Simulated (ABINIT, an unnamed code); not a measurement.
# RbCl (Pm-3m): G0W0 on several meshes in ABINIT, part 2 of 2

Aim: the GW shift of RbCl (Pm-3m) against the k mesh.

ABINIT 10.8.3.22 (patched build); LDA and many-body steps on it, plane waves. Known limits of the many-body steps: not at the basis limit; no spin-orbit coupling; coarse k mesh.

So far. Step 4 (2×2×2): The gap on the mesh goes from 4.52 eV to 7.27 eV, a correction of +2.75 eV. Step 5 (Empty states on the mesh, 4×4×4 mesh, 52 bands): On this mesh the gap is 4.523 eV.

### Step 6. Screening, 4×4×4 mesh, 48 bands, screening to 114.3 eV

This step: RPA screening on LDA, plane waves, norm-conserving pseudopotentials.

run.abi reads:

```
acell 3*1.0 Angstrom
rprim 
  3.935970510000 0.000000000000 0.000000000000
  0.000000000000 3.935970510000 0.000000000000
  0.000000000000 0.000000000000 3.935970510000
ntypat 2
znucl 37 17
natom 2
typat 1 2
xred 
  0.000000000000 0.000000000000 0.000000000000
  0.500000000000 0.500000000000 0.500000000000
pp_dirpath "pseudos"
pseudos "Rb.upf, Cl.upf"
ecut 24
ngkpt 4 4 4
nshiftk 1
shiftk 0 0 0
kptopt 1
chksymbreak 0
istwfk *1
occopt 1
irdwfk 1
optdriver 3
nband 48
ecuteps 4.2
inclvkb 2
awtr 1
symchi 1
indata_prefix "in"
outdata_prefix "out"
tmpdata_prefix "tmp"
```

Launch:

```
> abinit run.abi > log
```

Numbers of over 12 decimals in the logs are rounded to 6 here.

The log of the run:

```text
.Version 10.8.3.22 of ABINIT. v10.8.2 released Aug 2026.

 Symmetries : space group Pm -3 m (#221); Bravais cP (primitive cubic)
[... echo of the input left out ...]
== DATASET  1 ==================================================================
-   mpi_nproc: 1, omp_nthreads: -1 (-1 if OMP is not activated)

--- !DatasetInfo
iteration_state: {dtset: 1, }
dimensions: {natom: 2, nkpt: 10, mband: 48, nsppol: 1, nspinor: 1, nspden: 1, mpw: 2360, }
cutoff_energies: {ecut:  24.0, pawecutdg:  -1.0, }
electrons: {nelect:   1.60000000E+01, charge:   0.00000000E+00, occopt:   1.00000000E+00, tsmear:   1.00000000E-02, }

 SCREENING: Calculation of the susceptibility and dielectric matrices

 Based on a program developped by R.W. Godby, V. Olevano, G. Onida, and L. Reining.
 Incorporated in ABINIT by V. Olevano, G.-M. Rignanese, and M. Torrent.
.Using double precision arithmetic ; gwpc =  8

[... cell and pseudopotentials left out ...]
--------------------------------------------------------------------------------

 ==== K-mesh for the wavefunctions ====
 Number of points in the irreducible wedge :    10
[... list of points left out ...]
 Together with 48 symmetry operations and time-reversal symmetry
 yields    64 points in the full Brillouin Zone.

 ==== Q-mesh for the screening function ====
 Number of points in the irreducible wedge :    10
[... list of points left out ...]
 Together with 48 symmetry operations and time-reversal symmetry
 yields    64 points in the full Brillouin Zone.

 setmesh: FFT mesh size selected  =    24x   24x   24
          total number of points  =        13824

 vcoul_init : cutoff-mode = AUXILIARY_FUNCTION
 q-points for optical limit:   1
     1)      0.000010    0.000020    0.000030

- screening: taking advantage of time-reversal symmetry
- Maximum band index for partially occupied states nbvw = 8
- Remaining bands to be divided among processors   nbcw = 40
- Number of bands treated by each node ~40

 Number of electrons calculated from density =   16.0000; Expected =   16.0000
 average of density, n =  0.038884
 r_s =    1.8311
 omega_plasma =   19.0213 [eV]

 calculating chi0 at frequencies [eV] :
  1    0.000000E+00    0.000000E+00
  2    0.000000E+00    1.902127E+01

--------------------------------------------------------------------------------
  q-point number  1        q = ( 0.000000, 0.000000, 0.000000) [r.l.u.]
--------------------------------------------------------------------------------
[... chi0 elements left out ...]
 For q-point:  0.000010 0.000020 0.000030
  dielectric constant =   2.6127
  dielectric constant without local fields =   3.0647

  Average fulfillment of the sum rule on Im[epsilon] for q-point    1 :     60.37  [%]
[... wings left out ...]
  q-point number  2        q = ( 0.250000, 0.000000, 0.000000) [r.l.u.]
--------------------------------------------------------------------------------
[... chi0 elements left out ...]
  Average fulfillment of the sum rule on Im[epsilon] for q-point    2 :     79.08  [%]

 [... 8 further q-points ...]
```

Numbers from this step:

- ε∞ with local fields, on this mesh, along the program's q direction: 2.613
- the same without local fields: 3.065
- plasma frequency: 19.02 eV
- plane waves in the screening matrix: 171

### Step 7. 4×4×4

This step: G0W0 on LDA, plane waves, norm-conserving pseudopotentials.

run.abi, as its differences from that of step 6:

```diff
@@ -23,8 +23,17 @@
 irdwfk 1
-optdriver 3
+optdriver 4
 nband 48
+gwcalctyp 0
+ecutsigx 24
+symsigma 1
+nkptgw 2
+kptgw 
+  0.5000000000 0.5000000000 0.0000000000
+  0.0000000000 0.0000000000 0.0000000000
+bdgw 
+  6 10
+  6 11
 ecuteps 4.2
-inclvkb 2
-awtr 1
-symchi 1
+irdscr 1
+ppmodel 1
 indata_prefix "in"
```

Launch:

```
> abinit run.abi > log
```

The log of the run:

```text
.Version 10.8.3.22 of ABINIT. v10.8.2 released Aug 2026.

 Symmetries : space group Pm -3 m (#221); Bravais cP (primitive cubic)
[... echo of the input left out ...]
== DATASET  1 ==================================================================
-   mpi_nproc: 1, omp_nthreads: -1 (-1 if OMP is not activated)

--- !DatasetInfo
iteration_state: {dtset: 1, }
dimensions: {natom: 2, nkpt: 10, mband: 48, nsppol: 1, nspinor: 1, nspden: 1, mpw: 2360, }
cutoff_energies: {ecut:  24.0, pawecutdg:  -1.0, }
electrons: {nelect:   1.60000000E+01, charge:   0.00000000E+00, occopt:   1.00000000E+00, tsmear:   1.00000000E-02, }

 SIGMA: Calculation of the GW corrections

 Based on a program developped by R.W. Godby, V. Olevano, G. Onida, and L. Reining.
 Incorporated in ABINIT by V. Olevano, G.-M. Rignanese, and M. Torrent.
.Using double precision arithmetic ; gwpc =  8

[... cell and pseudopotentials left out ...]
--------------------------------------------------------------------------------

 ==== K-mesh for the wavefunctions ====
 Number of points in the irreducible wedge :    10
[... list of points left out ...]
 Together with 48 symmetry operations and time-reversal symmetry
 yields    64 points in the full Brillouin Zone.

 ==== Q-mesh for screening function ====
 Number of points in the irreducible wedge :    10
[... list of points left out ...]
 Together with 48 symmetry operations and time-reversal symmetry
 yields    64 points in the full Brillouin Zone.

 vcoul_init : cutoff-mode = AUXILIARY_FUNCTION
 q-points for optical limit:   1
     1)      0.000010    0.000020    0.000030
 setmesh: FFT mesh size selected  =    36x   36x   36
          total number of points  =        46656

 Number of electrons calculated from density =   16.0000; Expected =   16.0000
[...]
number of omega for Sigma on real axis              0
 max omega for Sigma on real axis  [eV]           0.00
 zcut for avoiding poles [eV]                     0.10

 EPSILON^-1 parameters (SCR file):
 dimension of the eps^-1 matrix on file            171
 dimension of the eps^-1 matrix used               171
 number of plane-waves for wavefunctions          2325
 number of bands                                    48
 number of q-points in IBZ                          10
 number of frequencies                               2
 number of real frequencies                          1
 number of imag frequencies                          1

 matrix elements of self-energy operator (all in [eV])

 Perturbative Calculation

--- !SelfEnergy_ee
iteration_state: {dtset: 1, }
kpoint     : [   0.500,    0.500,    0.000, ]
spin       : 1
KS_gap     :    5.838
QP_gap     :    8.962
Delta_QP_KS:    3.124
data: !SigmaeeData |
     Band     E0 <VxcDFT>   SigX SigC(E0)      Z dSigC/dE  Sig(E)    E-E0       E
        6  -1.325 -13.396 -18.102   2.680   0.801  -0.249 -15.019  -1.622  -2.947
        7  -1.325 -13.396 -18.102   2.680   0.801  -0.249 -15.019  -1.622  -2.947
        8  -0.461 -14.108 -18.638   2.615   0.801  -0.248 -15.643  -1.535  -1.995
[...]
--- !SelfEnergy_ee
iteration_state: {dtset: 1, }
kpoint     : [   0.000,    0.000,    0.000, ]
spin       : 1
KS_gap     :    4.620
QP_gap     :    7.536
Delta_QP_KS:    2.915
data: !SigmaeeData |
     Band     E0 <VxcDFT>   SigX SigC(E0)      Z dSigC/dE  Sig(E)    E-E0       E
[...]
10   5.467  -8.218  -3.517  -2.814   0.866  -0.155  -6.584   1.634   7.101
       11   5.467  -8.218  -3.517  -2.814   0.866  -0.155  -6.584   1.634   7.101

== END DATASET(S) ==============================================================
================================================================================

 -outvars: echo values of variables after computation  --------
           etotal      0.0000000000E+00
            nband          48
             nkpt          10
          spgroup         221
 [... the other variables as echoed above ...]

 Calculation completed.
```

This step gave:

```yaml
g0w0_gap_on_the_points_computed: 7.433 eV
starting_gap_on_the_mesh: 4.523 eV
k_of_the_valence_top: 0.5, 0.5, 0
k_of_the_conduction_bottom: 0, 0, 0
z_at_the_valence_top: 0.801
z_at_the_conduction_bottom: 0.863
least_direct_g0w0_gap_on_the_computed_points: 7.535 eV
```

Against G0W0 in ABINIT (2×2×2 mesh, 48 bands, screening to 114.3 eV, Godby-Needs plasmon pole), the gap moves by +0.158 eV.

### Step 8. The runs together

```tsv
run	mesh	bands	screening cutoff (eV)	DFT gap (eV)	gap on the mesh (eV)	direct (eV)	ε∞ used
2×2×2	2×2×2	48	114.3	4.523	7.275	7.369	3.09
4×4×4	4×4×4	48	114.3	4.523	7.433	7.535	2.61
```

### Step 9. Outcome

```yaml
2x2x2: 7.275 eV
4x4x4: 7.433 eV
known_limits: not at the basis limit; no spin-orbit coupling; coarse k mesh
```

In words: 4×4×4: +0.158 eV against 2×2×2. Bands and cutoff are finite, so the gap is not at the basis limit. The miss can reach some tenths of an eV and take either sign; the mesh is an error of its own. In the G0W0 runs levels were corrected at 2 k points alone, so a gap called «on the mesh» is the least over those, and an edge elsewhere would be missed. The 2×2×2 mesh is coarse for this cell, which bears on the long-range parts of exchange and screening. The many-body steps are scalar-relativistic: spin-orbit coupling is not in them.

[Paths, hosts, dates, memory and timing lines, banners, echoed tables and standing remarks are left out of the program output.]

[Logs are printed without paths, hosts, clocks, repeated set-up lines and the standing remarks that a program may print on its own settings, such as how far it seeks lower states.]

[Runs of the session that timed out or met a known fault of the program may be left out.]

[Hosts, paths, dates, database ids (printed as entryN), source tags and the programs' standing remarks are cut or masked in the printed files.]

[G0W0 gaps are taken among the corrected bands and points alone; a level outside them can change the order at an edge.]

[Where the unnamed code stands beside ABINIT at settings called matched, ABINIT's density can come from a denser mesh and the files from another edition; pairs whose starting gaps differed by over 0.03 eV were left out, so agreement reads better than it is.]
